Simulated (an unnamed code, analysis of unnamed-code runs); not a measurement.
# V_As (site 1) in monolayer As2S3: energy, spin and levels, part 2 of 3

We look for the structure, spin, formation energy and gap states of neutral V_As (site 1) in monolayer As2S3. Model: a cell of 40 host atoms with 1 As taken out.

unnamed code; plane-wave PAW DFT, PBE; supercells relaxed in a periodic cell with vacuum, the primitive cell and the final single points with the Coulomb interaction cut along the normal.

So far. Step 4 (Band edges against the vacuum level): The band edges were searched for over the zone, on the density of this mesh. The valence top lies 5.77 eV and the conduction bottom 3.48 eV below the vacuum level: a gap of 2.29 eV.

### 5. Relaxing the neutral defect

Level of this step: plane-wave PAW DFT, PBE, fully periodic cell with vacuum; relaxation of a defect in a monolayer at fixed charge, a uniform background where charged (unnamed code).

Atoms start from random displacements, so no symmetry is imposed. The relaxation runs in a plain periodic cell, 17 Å high against 32 Å with the cut-off, with 14 Å between the perfect sheet and its image; that is cheaper, but a defect with a dipole feels the field of its images there. The electron count is odd, and the moment is held at 1 μB.

Contents of q0_M1.relax/input.yaml:

```yaml
crystal:
  lattice:
    - [18.18153848, 0.0139452, 0.0]
    - [-0.00948043, 11.84510691, 0.0]
    - [0.0, 0.0, 17.0]
  atoms:
    - { symbol: As, position: [-0.00083247, 0.00169922, 0.54605935] }
    - { symbol: As, position: [0.07495809, 0.25034008, 0.45323908] }
    - { symbol: As, position: [0.32486748, 0.01933139, 0.4535295] }
    - { symbol: As, position: [0.24908094, 0.26790591, 0.546233] }
    - { symbol: S, position: [0.19468452, 0.29662628, 0.4262302] }
    - { symbol: S, position: [0.10758155, 0.07747979, 0.50085782] }
    - { symbol: S, position: [0.35758676, 0.19202851, 0.50134426] }
    - { symbol: S, position: [0.05171849, 0.33022099, 0.57354329] }
    - { symbol: S, position: [0.30170074, 0.43931386, 0.57378722] }
    - { symbol: S, position: [0.44450175, 0.47292411, 0.42621278] }
    - { symbol: As, position: [-0.00083247, 0.50169922, 0.54605935] }
    - { symbol: As, position: [0.07495809, 0.75034008, 0.45323908] }
    - { symbol: As, position: [0.32486748, 0.51933139, 0.4535295] }
    - { symbol: As, position: [0.24908094, 0.76790591, 0.546233] }
    - { symbol: S, position: [0.19468452, 0.79662628, 0.4262302] }
    - { symbol: S, position: [0.10758155, 0.57747979, 0.50085782] }
    - { symbol: S, position: [0.35758676, 0.69202851, 0.50134426] }
    - { symbol: S, position: [0.05171849, 0.83022099, 0.57354329] }
    - { symbol: S, position: [0.30170074, 0.93931386, 0.57378722] }
    - { symbol: S, position: [0.44450175, 0.97292411, 0.42621278] }
    - { symbol: As, position: [0.49916753, 0.00169922, 0.54605935] }
    - { symbol: As, position: [0.57495809, 0.25034008, 0.45323908] }
    - { symbol: As, position: [0.82486748, 0.01933139, 0.4535295] }
    - { symbol: As, position: [0.74908094, 0.26790591, 0.546233] }
    - { symbol: S, position: [0.69468452, 0.29662628, 0.4262302] }
    - { symbol: S, position: [0.60758155, 0.07747979, 0.50085782] }
    - { symbol: S, position: [0.85758676, 0.19202851, 0.50134426] }
    - { symbol: S, position: [0.55171849, 0.33022099, 0.57354329] }
    - { symbol: S, position: [0.80170074, 0.43931386, 0.57378722] }
    - { symbol: S, position: [0.94450175, 0.47292411, 0.42621278] }
    - { symbol: As, position: [0.57495809, 0.75034008, 0.45323908] }
    - { symbol: As, position: [0.82486748, 0.51933139, 0.4535295] }
    - { symbol: As, position: [0.74908094, 0.76790591, 0.546233] }
    - { symbol: S, position: [0.69468452, 0.79662628, 0.4262302] }
    - { symbol: S, position: [0.60758155, 0.57747979, 0.50085782] }
    - { symbol: S, position: [0.85758676, 0.69202851, 0.50134426] }
    - { symbol: S, position: [0.55171849, 0.83022099, 0.57354329] }
    - { symbol: S, position: [0.80170074, 0.93931386, 0.57378722] }
    - { symbol: S, position: [0.94450175, 0.97292411, 0.42621278] }
basis:
  ecutwfc: 420
  xc_grid: 2
hamiltonian:
  xc: pbe
kpoints:
  mp_grid: { grid: [1, 1, 1] }
magnetization:
  spin_polarized: true
  initial_magnetization: 1
  spin_locking: { lock_magnetization: hard }
scf:
  occupations: { method: fixed }
  max_iter: 80
output:
  forces: true
relax:
  f_tol: 0.03
  max_steps: 80
  random_displacement: { amplitude: 0.05, seed: 142 }
```

On the command line:

```bash
> dft run input.yaml --threads 4 --pin off --max-ram 9420MiB --backend cpu --events-out ev --progress --plain --runs-dir out
```

Numbers of over 12 decimals in the logs are rounded to 6 here.

The program printed:

```text
[...]
Crystal: 39 atoms, lattice volume = 3661.161 Å³
Basis set: ecut = 420 eV, 71603 PW (Γ), exchange–correlation on 250×160×240 points (8 copies of the dense FFT grid, shifted against one another)
Bands: 224, of which v1, the nominal top of the filled ones, is band 185 counted from 1 (184 counted from 0)
Symmetry: 1 space group operations
k-points: 1
[...]
Starting moments: Σ|m| = 1 μB on 39 of 39 sites
[...]
SCF iter   1: F=—  HF=-94498.078255 eV  |F-HF|=—  |Δ(HF+E_count)|=         —  Δρ=1.04e-2 (↑1.04e-2 ↓1.01e-2)  dr2=2.25e1  dr2_m=6.15e-2  M=1.000 μB ∫|m|=1.031 μB  β_m=0.30  ethr=3.10e-3  ⟨swp⟩=5.0  Hψ=1426  notcnv=0  defer=60
[...]
spin=Collinear: Resta preconditioning applied to the charge; magnetization (m = ρ↑ − ρ↓) channel mixes plain (no charge-response kernel on spin).
SCF iter   2: F=—  HF=-94493.841766 eV  |F-HF|=—  |Δ(HF+E_count)|=    4.24e0  Δρ=7.13e-3 (↑6.89e-3 ↓7.13e-3)  dr2=1.19e1  dr2_m=6.99e-2  M=1.000 μB ∫|m|=1.056 μB  β_m=0.37  ethr=3.10e-3  ⟨swp⟩=2.5  Hψ=616  notcnv=0  defer=70
[...]
SCF iter  26: F=-94492.823307 eV  HF=-94492.823308 eV  |F-HF|=7.76e-7  |Δ(HF+E_count)|=   4.11e-7  Δρ=2.73e-6 (↑2.73e-6 ↓2.38e-6)  dr2=1.12e-6  dr2_m=1.53e-7  M=1.000 μB ∫|m|=2.401 μB  ethr=3.72e-10  ⟨swp⟩=3.0  Hψ=990  notcnv=0
SCF 1 converged in 26 iterations: F = -94492.823307 eV  dr2 = 1.12e-6
[...]
relax step   1: F+E_penalty+E_count = -94492.82330724 eV  Δ(F+E_penalty+E_count) = +0.000e0 eV  max|allowed force component| = 1.042e0 eV/Å  Δτ_max = 0.0000 Å  (26 SCF iters, dr2 threshold 2.25e-5 eV, accepted)
[...]
relax step   2: F+E_penalty+E_count = -94493.43393846 eV  Δ(F+E_penalty+E_count) = -6.106e-1 eV  max|allowed force component| = 6.728e-1 eV/Å  Δτ_max = 0.1948 Å  (14 SCF iters, dr2 threshold 6.79e-5 eV, accepted)
relax step   3: F+E_penalty+E_count = -94493.83144744 eV  Δ(F+E_penalty+E_count) = -3.975e-1 eV  max|allowed force component| = 8.875e-1 eV/Å  Δτ_max = 0.1936 Å  (15 SCF iters, dr2 threshold 2.83e-5 eV, accepted)
relax step   4: F+E_penalty+E_count = -94494.29977706 eV  Δ(F+E_penalty+E_count) = -4.683e-1 eV  max|allowed force component| = 1.578e0 eV/Å  Δτ_max = 0.1928 Å  (10 SCF iters, dr2 threshold 1.00e-4 eV, accepted)
relax step   5: F+E_penalty+E_count = -94494.77441351 eV  Δ(F+E_penalty+E_count) = -4.746e-1 eV  max|allowed force component| = 7.951e-1 eV/Å  Δτ_max = 0.1949 Å  (8 SCF iters, dr2 threshold 1.00e-4 eV, accepted)
relax step   6: F+E_penalty+E_count = -94494.97338289 eV  Δ(F+E_penalty+E_count) = -1.990e-1 eV  max|allowed force component| = 2.956e-1 eV/Å  Δτ_max = 0.1919 Å  (8 SCF iters, dr2 threshold 1.00e-4 eV, accepted)
relax step   7: F+E_penalty+E_count = -94495.06838385 eV  Δ(F+E_penalty+E_count) = -9.500e-2 eV  max|allowed force component| = 3.663e-1 eV/Å  Δτ_max = 0.2000 Å  (9 SCF iters, dr2 threshold 1.21e-5 eV, accepted)
relax step   8: F+E_penalty+E_count = -94495.14842749 eV  Δ(F+E_penalty+E_count) = -8.004e-2 eV  max|allowed force component| = 2.842e-1 eV/Å  Δτ_max = 0.1951 Å  (8 SCF iters, dr2 threshold 1.85e-5 eV, accepted)
relax step   9: F+E_penalty+E_count = -94495.21254272 eV  Δ(F+E_penalty+E_count) = -6.412e-2 eV  max|allowed force component| = 1.744e-1 eV/Å  Δτ_max = 0.1927 Å  (8 SCF iters, dr2 threshold 4.86e-5 eV, accepted)
relax step  10: F+E_penalty+E_count = -94495.26162052 eV  Δ(F+E_penalty+E_count) = -4.908e-2 eV  max|allowed force component| = 2.105e-1 eV/Å  Δτ_max = 0.1914 Å  (9 SCF iters, dr2 threshold 1.15e-5 eV, accepted)
relax step  11: F+E_penalty+E_count = -94495.29548150 eV  Δ(F+E_penalty+E_count) = -3.386e-2 eV  max|allowed force component| = 1.925e-1 eV/Å  Δτ_max = 0.1998 Å  (9 SCF iters, dr2 threshold 1.67e-5 eV, accepted)
relax step  12: F+E_penalty+E_count = -94495.32424363 eV  Δ(F+E_penalty+E_count) = -2.876e-2 eV  max|allowed force component| = 2.111e-1 eV/Å  Δτ_max = 0.1935 Å  (8 SCF iters, dr2 threshold 3.10e-5 eV, accepted)
relax step  13: F+E_penalty+E_count = -94495.32935478 eV  Δ(F+E_penalty+E_count) = -5.111e-3 eV  max|allowed force component| = 2.612e-1 eV/Å  Δτ_max = 0.2000 Å  (9 SCF iters, dr2 threshold 3.73e-5 eV, accepted)
relax step  14: F+E_penalty+E_count = -94495.33915807 eV  Δ(F+E_penalty+E_count) = -9.803e-3 eV  max|allowed force component| = 1.715e-1 eV/Å  Δτ_max = 0.1480 Å  (8 SCF iters, dr2 threshold 6.82e-5 eV, accepted)
relax step  15: F+E_penalty+E_count = -94495.31546428 eV  Δ(F+E_penalty+E_count) = +2.369e-2 eV  max|allowed force component| = 4.640e-1 eV/Å  Δτ_max = 0.1691 Å  (9 SCF iters, dr2 threshold 1.27e-5 eV, rejected (line search))
relax step  16: F+E_penalty+E_count = -94495.36432678 eV  Δ(F+E_penalty+E_count) = -2.517e-2 eV  max|allowed force component| = 8.802e-2 eV/Å  Δτ_max = 0.0826 Å  (11 SCF iters, accepted)
relax step  17: F+E_penalty+E_count = -94495.36214817 eV  Δ(F+E_penalty+E_count) = +2.179e-3 eV  max|allowed force component| = 1.546e-1 eV/Å  Δτ_max = 0.1000 Å  (9 SCF iters, dr2 threshold 2.04e-6 eV, rejected (line search))
relax step  18: F+E_penalty+E_count = -94495.36117501 eV  Δ(F+E_penalty+E_count) = +3.152e-3 eV  max|allowed force component| = 1.166e-1 eV/Å  Δτ_max = 0.0500 Å  (11 SCF iters, rejected (line search))
relax step  19: F+E_penalty+E_count = -94495.36712171 eV  Δ(F+E_penalty+E_count) = -2.795e-3 eV  max|allowed force component| = 1.096e-2 eV/Å  Δτ_max = 0.0250 Å  (11 SCF iters, accepted)
relax step  20: F+E_penalty+E_count = -94495.36842671 eV  Δ(F+E_penalty+E_count) = -1.305e-3 eV  max|allowed force component| = 4.441e-2 eV/Å  Δτ_max = 0.0471 Å  (10 SCF iters, accepted)
relax step  21: F+E_penalty+E_count = -94495.36912489 eV  Δ(F+E_penalty+E_count) = -6.982e-4 eV  max|allowed force component| = 6.837e-2 eV/Å  Δτ_max = 0.0322 Å  (9 SCF iters, accepted)
relax step  22: F+E_penalty+E_count = -94495.37015619 eV  Δ(F+E_penalty+E_count) = -1.031e-3 eV  max|allowed force component| = 6.636e-2 eV/Å  Δτ_max = 0.0283 Å  (6 SCF iters, dr2 threshold 4.67e-6 eV, accepted)
relax step  23: F+E_penalty+E_count = -94495.37136745 eV  Δ(F+E_penalty+E_count) = -1.211e-3 eV  max|allowed force component| = 3.773e-2 eV/Å  Δτ_max = 0.0592 Å  (7 SCF iters, dr2 threshold 4.15e-6 eV, accepted)
[...]
relax step  24: F+E_penalty+E_count = -94495.37180067 eV  Δ(F+E_penalty+E_count) = -4.332e-4 eV  max|allowed force component| = 2.375e-2 eV/Å  Δτ_max = 0.0278 Å  (9 SCF iters, accepted)
SCF converged after 9 iterations
Stability checked in part: among states of this total moment the steps that led to this state did not find it unstable. No probe was made; neither looks for a lower state of another moment (fixed_total_moment; see scf.lower_state_search)
Magnetization: 1.0000 μB (185.0000 up, 184.0000 down)
Absolute magnetization: 1.1268 μB (∫|ρ↑−ρ↓|, with the PAW one-centre terms)
[...]
Per-site moments (μB) at R_I (Å): [(-3.7064477454554384e-5, 0.944223), (-1.2522604505301434e-5, 0.942863), (0.000155091, 0.943893), [... 36 left out ...]
Free energy (F): -94495.371801 eV
[...]
Internal energy: -94495.371801 eV  (E = F + TS)
E sigma→0 (E₀):  -94495.371801 eV
Fermi energy:    -2.776301 (↑ -2.776301, ↓ -3.109425) eV
[...]
--- Forces (eV/Å), atoms counted from 1 ---
  atom   1  As     0.00888496    -0.00375777     0.00342225
  atom   2  As     0.00149459    -0.01391966     0.00879946
  atom   3  As     0.01562220     0.00882628     0.00432572
  atom   4  As     0.00472328     0.01456399     0.00192069
  atom   5  S      0.00079072     0.00130594    -0.00073843
  atom   6  S     -0.00309639     0.00284689    -0.00425433
  atom   7  S     -0.01179691    -0.00894321    -0.00610286
  atom   8  S     -0.00278382     0.00888567    -0.00992784
  atom   9  S     -0.01490895    -0.01965859    -0.00535896
  atom  10  S      0.00857095     0.00962712    -0.01088555
  atom  11  As     0.00284046     0.00439667    -0.00129374
  atom  12  As     0.00262302    -0.00602930     0.00259434
  atom  13  As    -0.00126628     0.02023652     0.01372078
  atom  14  As     0.02374655     0.00606154    -0.01888856
  atom  15  S     -0.00721718    -0.00605851     0.01444566
  atom  16  S     -0.01161230     0.00052634     0.00364914
  atom  17  S     -0.02365775    -0.00843943    -0.00074637
  atom  18  S     -0.00145086     0.00656613    -0.00663676
  atom  19  S      0.00025287    -0.00960780    -0.00225645
  atom  20  S     -0.00528737    -0.00089188    -0.00581674
  atom  21  As     0.00167038     0.01169805     0.01059349
  atom  22  As     0.00402201     0.00967268    -0.00335115
  atom  23  As     0.00047690    -0.00695067    -0.00200214
  atom  24  As     0.00239606    -0.00492874    -0.00847387
[...]
atom  32  As     0.00730020     0.00073181     0.00480735
  atom  33  As     0.00369128    -0.00149254    -0.00459639
  atom  34  S     -0.01691959     0.00038705     0.00398650
  atom  35  S      0.00510192    -0.01827784     0.01031313
  atom  36  S      0.00004933     0.00256103     0.00588169
  atom  37  S      0.00099024    -0.00604541    -0.01938215
  atom  38  S     -0.00050306     0.00286973     0.00407421
  atom  39  S     -0.00205613    -0.00071353     0.00013804
  max |Σ_I F_I| component: 2.64e-6 eV/Å
--- Relaxed structure (24 steps of the walk, 21 accepted, 0 SCFs on fresh bases) ---
  F+E_penalty+E_count = -94495.37180067 eV   max|allowed force component| = 2.375e-2 eV/Å
  atoms:
    - { symbol: As, position: [0.003694, 0.012383, 0.555114] }
    - { symbol: As, position: [0.080262, 0.258627, 0.456144] }
    - { symbol: As, position: [0.319460, 0.040015, 0.474256] }
    - { symbol: As, position: [0.245610, 0.291794, 0.564644] }
    - { symbol: S, position: [0.201789, 0.307894, 0.439256] }
    - { symbol: S, position: [0.110863, 0.084113, 0.503789] }
    - { symbol: S, position: [0.354440, 0.202325, 0.538004] }
    - { symbol: S, position: [0.046306, 0.332402, 0.574958] }
    - { symbol: S, position: [0.304154, 0.462661, 0.586626] }
    - { symbol: S, position: [0.482986, 0.487700, 0.460936] }
    - { symbol: As, position: [-0.009481, 0.501688, 0.544422] }
    - { symbol: As, position: [0.077496, 0.758142, 0.466437] }
    - { symbol: As, position: [0.350251, 0.515314, 0.468093] }
    - { symbol: As, position: [0.260029, 0.760523, 0.552607] }
    - { symbol: S, position: [0.198475, 0.793949, 0.437360] }
    - { symbol: S, position: [0.102027, 0.580880, 0.513952] }
    - { symbol: S, position: [0.368578, 0.698756, 0.496888] }
    - { symbol: S, position: [0.056609, 0.841581, 0.585702] }
    - { symbol: S, position: [0.308378, 0.932837, 0.586073] }
    - { symbol: S, position: [0.434125, 1.001515, 0.425692] }
    - { symbol: As, position: [0.519678, 0.037639, 0.522673] }
    - { symbol: As, position: [0.591368, 0.232434, 0.394818] }
    - { symbol: As, position: [0.822483, 0.010950, 0.462359] }
    - { symbol: As, position: [0.733933, 0.269773, 0.522857] }
    - { symbol: S, position: [0.713606, 0.287125, 0.391197] }
    - { symbol: S, position: [0.615224, 0.049851, 0.436172] }
    - { symbol: S, position: [0.846093, 0.179911, 0.522170] }
    - { symbol: S, position: [0.551467, 0.290930, 0.511757] }
    - { symbol: S, position: [0.787871, 0.440568, 0.554295] }
    - { symbol: S, position: [0.945852, 0.466753, 0.420664] }
    - { symbol: As, position: [0.558230, 0.751218, 0.462408] }
    - { symbol: As, position: [0.824309, 0.514710, 0.436011] }
    - { symbol: As, position: [0.748135, 0.740958, 0.547819] }
    - { symbol: S, position: [0.681612, 0.749920, 0.433235] }
    - { symbol: S, position: [0.539928, 0.587285, 0.537244] }
    - { symbol: S, position: [0.854118, 0.688194, 0.485728] }
    - { symbol: S, position: [0.549027, 0.859252, 0.571207] }
    - { symbol: S, position: [0.790404, 0.919218, 0.576069] }
    - { symbol: S, position: [0.944792, 0.973982, 0.439157] }
```

The job ended after 18 min (4 threads of Arm Neoverse V1, shared host; peak memory 4.5 GiB).

In the next tables energies count from the displaced start, and moves from the positions in the input.

The steps of the relaxation (22 of 24):

```
step  energy less that of the first step (eV)  largest force component (eV/Å)
   1                                   0.0000                          1.0421
   2                                  -0.6106                          0.6728
   3                                  -1.0081                          0.8875
   4                                  -1.4765                          1.5782
   5                                  -1.9511                          0.7951
   6                                  -2.1501                          0.2956
   8                                  -2.3251                          0.2842
   9                                  -2.3892                          0.1744
  10                                  -2.4383                          0.2105
  11                                  -2.4722                          0.1925
  12                                  -2.5009                          0.2111
  13                                  -2.5060                          0.2612
  14                                  -2.5159                          0.1715
  15                                  -2.4922                          0.4640
  16                                  -2.5410                          0.0880
  17                                  -2.5388                          0.1546
  19                                  -2.5438                          0.0110
  20                                  -2.5451                          0.0444
  21                                  -2.5458                          0.0684
  22                                  -2.5468                          0.0664
  23                                  -2.5481                          0.0377
  24                                  -2.5485                          0.0237
```

Relaxation steps 15, 17, 18 were tried and not accepted.

The atoms that moved most (Å, from the sites as typed, ahead of the random displacement, the mean shift of all atoms taken out):

```
atom      dx      dy      dz  length
 S35  -1.225   0.107   0.618   1.377
 S26   0.144  -0.335  -1.100   1.159
 S28   0.000  -0.473  -1.051   1.152
As22   0.303  -0.220  -0.993   1.062
 S10   0.704   0.168   0.590   0.934
 S25   0.349  -0.120  -0.596   0.701
As21   0.377   0.418  -0.398   0.690
  S7  -0.053   0.114   0.623   0.635
```

The relaxed structure:

```xyz
39
Lattice="18.1815 0.0139 0.0000 -0.0095 11.8451 0.0000 0.0000 0.0000 17.0000" Properties=species:S:1:pos:R:3
As    0.0670    0.1467    9.4369
As    1.4568    3.0646    7.7544
As    5.8079    0.4784    8.0624
As    4.4628    3.4598    9.5989
S     3.6659    3.6499    7.4674
S     2.0149    0.9979    8.5644
S     6.4424    2.4015    9.1461
S     0.8388    3.9380    9.7743
S     5.5256    5.4845    9.9726
S     8.7768    5.7836    7.8359
As   -0.1771    5.9424    9.2552
As    1.4018    8.9814    7.9294
As    6.3632    6.1088    7.9576
As    4.7205    9.0121    9.3943
S     3.6010    9.4072    7.4351
S     1.8495    6.8820    8.7372
S     6.6947    8.2820    8.4471
S     1.0213    9.9694    9.9569
S     5.5979   11.0539    9.9632
S     7.8836   11.8691    7.2368
As    9.4482    0.4531    8.8854
As   10.7498    2.7615    6.7119
As   14.9539    0.1412    7.8601
As   13.3415    3.2057    8.8886
S    12.9717    3.4110    6.6503
S    11.1852    0.5991    7.4149
S    15.3816    2.1429    8.8769
S    10.0238    3.4538    8.6999
S    14.3205    5.2296    9.4230
S    17.1926    5.5419    7.1513
As   10.1424    8.9060    7.8609
As   14.9823    6.1083    7.4122
As   13.5952    8.7872    9.3129
S    12.3857    8.8924    7.3650
S     9.8112    6.9640    9.1332
S    15.5226    8.1636    8.2574
S     9.9740   10.1856    9.7105
S    14.3621   10.8993    9.7932
S    17.1685   11.5501    7.4657
```

The atoms nearest to the centre after the run:

```
atom  distance (Å)
 S35         1.265
 S10         1.486
 S28         2.734
As13         3.019
 S17         3.433
As31         3.451
  S9         3.642
 S37         4.352
```

Among the atoms that came to bonding distance: S10–S35 2.04 Å (from 3.45).

With the common shift of the atoms taken out, the largest displacement is 1.38 Å, and the sheet with its defect is 0.81 Å thicker than the perfect one.

(Part 2 of 3 ends here.)

[Logs are printed without paths, hosts, clocks, repeated set-up lines and the standing remarks that a program may print on its own settings, such as how far it seeks lower states.]

[Hosts, paths, dates, database ids (printed as entryN), source tags and the programs' standing remarks are cut or masked in the printed files.]

[Maps of the electrostatic potential energy from the unnamed code leave out the sawtooth potential of an applied field or a dipole correction, so their vacuum need not be flat.]
